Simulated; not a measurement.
# Optical spectrum of KBr, level by level

Aim: to see which settings the spectrum of KBr depends on, and what each costs.

Calculated with an electronic-structure code; DFT, PBE, plane-wave PAW, default files, scalar-relativistic, independent-particle optical response without local fields.

## (1) The structure

It takes space group Fm-3m (No. 225, cubic). The conventional cell has a = 6.600 Å, b = 6.600 Å, c = 6.600 Å, α = 90.00°, β = 90.00°, γ = 90.00°. Br has 6 K at 3.30 Å nearest. Nearest to K lie 6 Br at 3.30 Å. Farther neighbours and most contacts between anions are not listed.

Structure file:

```cif
data_structure
_symmetry_space_group_name_H-M 'P 1'
_symmetry_Int_Tables_number 1
_cell_length_a 4.6669
_cell_length_b 4.6669
_cell_length_c 4.6669
_cell_angle_alpha 60.000
_cell_angle_beta 60.000
_cell_angle_gamma 60.000
_cell_volume 71.87
loop_
_atom_site_label
_atom_site_type_symbol
_atom_site_fract_x
_atom_site_fract_y
_atom_site_fract_z
_atom_site_occupancy
Br1 Br 0.50000 0.50000 0.50000 1
K2 K 0.00000 0.00000 0.00000 1
```

## (2) Spectrum

The spectrum is a sum over vertical transitions between filled and empty bands at the fixed density, so many empty bands are needed.

input.yaml

```yaml
crystal:
  lattice:
    - [0.0, 3.3, 3.3]
    - [3.3, 0.0, 3.3]
    - [3.3, 3.3, 0.0]
  atoms:
    - { symbol: Br, position: [0.5, 0.5, 0.5] }
    - { symbol: K, position: [0.0, 0.0, 0.0] }
kpoints:
  mp_grid: { grid: [6, 6, 6] }
scf:
  occupations: { method: fixed }
hamiltonian:
  xc: pbe
  pseudopotentials: { kind: paw }
output:
  optics:
    e_range: [0, 20]
    de: 0.05
    sigma: 0.1
    nscf_kmesh: { grid: [8, 8, 8] }
    bands: { spectra_wanted_up_to: 20 }
```

On the command line:

```sh
> dft run input.yaml --threads 4 --pin off --max-ram 8192MiB --backend cpu --events-out ev --progress --plain --runs-dir out
```

Numbers of over 12 decimals in the logs are rounded to 6 here.

The log of the run:

```text
[...]
Crystal: 2 atoms, lattice volume = 71.874 Å³
Basis set: ecut = 420 eV, 1411 PW (Γ)
Bands: 12, of which v1, the nominal top of the filled ones, is band 8 counted from 1 (7 counted from 0)
[...]
Space group: Fm-3m (ITA 225), of the structure as read, at distance tolerance 4.2e-5 Å
k-points: 16 of 216
[...]
preconditioner: auto → none  [insulator: Δε(μ)=4.426 eV  Ē_g=14.771 eV  n_scr=14 (ndim 8)  ℏωp=16.4 eV  f_vac=0.056  ε∞_Penn≈2.2]
[...]
SCF 1 converged in 10 iterations: F = -4324.496606 eV  dr2 = 4.18e-15
[...]
SCF converged after 10 iterations
Free energy (F): -4324.496606 eV
[...]
Fermi energy:    1.069191 eV
[...]
(head of the table of spectra)
# eps_inf(xx yy zz) = 2.822817 2.822817 2.822817
# eps_inf_bands = all
# eps_inf_summed_bands(xx yy zz) = 2.814618 2.814618 2.814618
# eps_inf_completed(xx yy zz) = 2.822817 2.822817 2.822817
# k_sum = mesh_cells
# eps2_relative_error = 0.0007
# eps_inf_relative_error = 0.0040
# f_sum_n_eff(xx yy zz) = 13.291573 13.291573 13.291573 of n_electrons = 16.000000
# f_sum_n_eff_momentum_only(xx yy zz) = 13.880108 13.880108 13.880108
# n_bands = 39
# n_bands_set_by = photon_energy
# valid_up_to_ev = 29.388598
# evaluated_top_ev = 61.600000
# all_electron_strengths = true
# band_completion = completed
# lanczos_steps = 5
# wanted_up_to_ev = 20.000000
# change_inside_cells = 0.0001 (estimated)
```

Run time: 9.6 s. Hardware: 4 threads of Arm Neoverse N1, shared host; peak memory 0.64 GiB.

Read-outs, printed or worked out from the files:

- electronic dielectric constant ε∞, mean over x, y and z (by symmetry where fewer were run): 2.823
- absorption onset, first axis (α over 10⁴ cm⁻¹, or the direct gap if that lies higher): 4.435 eV
- main peak of Im epsilon, first axis: 9.246 eV
- centre of weight of the strongest loss peak in the window: 11.29 eV
- least direct gap on the mesh: 4.435 eV
- bands summed: 39
- spectra valid up to: 29.39 eV
- program's estimate of the k-sum error in Im epsilon: 0.07 %
- electrons in the f-sum: 13.29

Im ε, any direction against photon energy; read off at these points:

```tsv
photon energy (eV)	Im ε, any direction
4.00	0
4.50	0.193
5.00	0.609
5.50	0.844
6.00	1.11
6.50	2.95
7.00	5.03
7.50	3.83
8.00	2.53
8.50	1.85
9.00	4.02
9.25	5.20
9.50	3.83
10.00	3.28
10.50	2.03
11.00	1.05
11.50	0.647
12.00	0.920
12.40	1.16
12.50	1.10
13.00	0.585
13.50	0.229
14.00	0.244
14.40	2.24
14.50	1.79
14.90	2.31
15.00	2.12
15.50	0.779
16.00	0.664
16.50	0.296
17.00	0.277
17.50	0.690
18.00	1.03
18.50	1.04
19.00	0.841
19.50	0.556
20.00	1.17
```

The most distinct maxima of the Im ε, any direction lie at 7.00, 9.25, 12.40, 14.40 and 14.90 eV, the highest at 9.25 eV. 

## (3) Spin-orbit coupling

Spin-orbit coupling splits p, d and f bands, most on heavy atoms, and doubles the states to solve for.

This step: DFT, PBE, plane-wave PAW, default files, with spin-orbit coupling, independent-particle optical response without local fields.

Changes to input.yaml since step 2:

```diff
@@ -14,3 +14,6 @@
   xc: pbe
-  pseudopotentials: { kind: paw }
+  pseudopotentials: { kind: paw_fr }
+magnetization:
+  noncollinear: true
+  spin_orbit: true
 output:
```

The log of the run:

```text
[...]
Crystal: 2 atoms, lattice volume = 71.874 Å³
Basis set: ecut = 420 eV, 1411 PW (Γ)
Bands: 24, of which v1, the nominal top of the filled ones, is band 16 counted from 1 (15 counted from 0)
[...]
k-points: 16 of 216
[...]
SCF 1 converged in 8 iterations: F = -4324.878861 eV  dr2 = 8.65e-12
[...]
SCF converged after 8 iterations
Magnetization: |M| = 0.0000 μB,  M = (+0.0000, +0.0000, +0.0000) μB
[...]
Free energy (F): -4324.878861 eV
[...]
Fermi energy:    1.229417 eV
[...]
(head of the table of spectra)
# eps_inf(xx yy zz) = 2.825874 2.825874 2.825874
# eps_inf_bands = all
# eps_inf_summed_bands(xx yy zz) = 2.817465 2.817465 2.817465
# eps_inf_completed(xx yy zz) = 2.825874 2.825874 2.825874
# k_sum = mesh_cells
# eps2_relative_error = 0.0006
# eps_inf_relative_error = 0.0040
# f_sum_n_eff(xx yy zz) = 13.275982 13.275982 13.275982 of n_electrons = 16.000000
# f_sum_n_eff_momentum_only(xx yy zz) = 13.862653 13.862653 13.862653
# n_bands = 77
# n_bands_set_by = photon_energy
# valid_up_to_ev = 29.265499
# evaluated_top_ev = 61.500000
# all_electron_strengths = true
# band_completion = completed
# lanczos_steps = 5
# wanted_up_to_ev = 20.000000
# change_inside_cells = 0.0001 (estimated)
```

The job ended after 82 s (4 threads; peak memory 1.2 GiB; 5.3 min of CPU time).

Numbers from this step:

- electronic dielectric constant ε∞, mean over x, y and z (by symmetry where fewer were run): 2.826
- absorption onset, first axis (α over 10⁴ cm⁻¹, or the direct gap if that lies higher): 4.299 eV
- main peak of Im epsilon, first axis: 7.076 eV
- centre of weight of the strongest loss peak in the window: 11.32 eV
- least direct gap on the mesh: 4.275 eV
- bands summed: 77
- spectra valid up to: 29.27 eV
- program's estimate of the k-sum error in Im epsilon: 0.06 %
- electrons in the f-sum: 13.28

The Im ε has structure finer than the step of the table below, so its rows give means over 1 eV, whole bins alone (the curve runs from 0 to 20 eV). Peaks (eV: height): base run 7.0: 5.03, 9.2: 5.20, 12.4: 1.16, 14.4: 2.24, 14.9: 2.31; spin-orbit coupling 7.1: 4.78, 9.2: 4.71, 14.4: 1.96, 14.9: 2.03.

The runs together. Im ε against photon energy; means over each step:

```tsv
photon energy (eV)	base run	spin-orbit coupling
3	0	0
4	0.0140	0.0438
5	0.586	0.578
6	1.46	1.54
7	4.29	4.19
8	2.52	2.53
9	3.71	3.66
10	3.09	3.06
11	1.06	1.12
12	0.915	0.913
13	0.592	0.580
14	0.841	0.889
15	1.54	1.50
16	0.609	0.606
17	0.361	0.380
18	0.965	0.947
19	0.781	0.789
```

ε∞ hardly moves (2.823 to 2.826), the least direct gap goes from 4.44 to 4.27 eV, the onset goes from 4.44 to 4.30 eV and the main peak, at 9.25 eV before, now lies at 7.08 eV (another peak of like height takes the lead), at 8.5 times the base run's time.

## (4) Outcome

```
electronic dielectric constant ε∞, mean over x, y and z (by symmetry where fewer were run) (independent particles) : 2.82
absorption onset, first axis (α over 10⁴ cm⁻¹, or the direct gap if that lies higher)                              : 4.44 eV
main peak of Im epsilon, first axis                                                                                : 9.25 eV
centre of weight of the strongest loss peak in the window, first axis                                              : 11.3 eV
```

ε∞ changes by under 1 % in “spin-orbit coupling”. Absorption passes 10⁴ cm⁻¹ from the direct gap on, 4.44 eV, in the ultraviolet, so the visible is passed. Excitons and phonon-assisted transitions are missing, and so are local fields; PBE gaps are as a rule too small, which pulls the onset down and ε∞ up. In the base run ε includes the program's bounded estimate of what the bands above those summed add.

[Logs are printed without paths, hosts, clocks, repeated set-up lines and the standing remarks that a program may print on its own settings, such as how far it seeks lower states.]

[Hosts, paths, dates, database ids (printed as entryN), source tags and the programs' standing remarks are cut or masked in the printed files.]
